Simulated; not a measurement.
Entries from a set of simulations; values are calculated unless marked as measured. Some values are withheld and marked by numbers in brackets.

```
! title: Polarisability and absorbance of two-dimensional VCdBr2O (model structure)
! method: DFT, PBE, plane-wave PAW, default files, scalar-relativistic, independent-particle optical response without local fields (and 2 further levels or steps)
! program: unnamed code
! settings of one run: response mesh 8×10×1, line width 0.1 eV, cutoff 420 eV, Gaussian occupations, smearing width 0.02 eV, geometry relaxed, collinear spin, starting moments 0 0 0 2 0 μB
! cost: 3 runs, 82 s in all on 4 threads of AMD EPYC 9R45, shared host (the runs of this entry)
! notes: Values taken over the cell’s volume include its vacuum. The program’s warnings: optics gap not shown off mesh and structure snapped to symmetry. Excitons and phonon-assisted transitions are missing, and so are local fields; PBE gaps are as a rule too small, which pulls the onset down and the polarisability up. The magnetic state comes from one start and need not be the lowest.
! gap on the path: 0.228 eV
! static polarisability along x: 1.92 Å
! onset (0.5 % absorbance, or the direct gap if higher): [1]
! strongest absorbance peak: 6.77 eV
! peak absorbance: 16.2 %
CELL_PARAMETERS angstrom
4.38201 -0.00015 0.00000
0.00016 4.25485 0.00000
0.00000 0.00000 18.67000
ATOMIC_POSITIONS crystal
Cd 0.50001 0.00012 0.50000
Br 0.00001 0.00012 0.40174
Br 0.00001 0.00011 0.59826
V 0.00001 0.50012 0.50000
O 0.50001 0.50012 0.50000
```

Q: Give the missing entries.

[1] onset (0.5 % absorbance, or the direct gap if higher) (VCdBr2O (model structure)): 3.71 eV. The absorbance passes 0.5 % only at 3.71 eV, 3.33 eV above the least direct gap: the lowest transitions are weak or forbidden for this polarisation, or few states take part.

[Logs are printed without paths, hosts, clocks, repeated set-up lines and the standing remarks that a program may print on its own settings, such as how far it seeks lower states.]

[Hosts, paths, dates, database ids (printed as entryN), source tags and the programs' standing remarks are cut or masked in the printed files.]
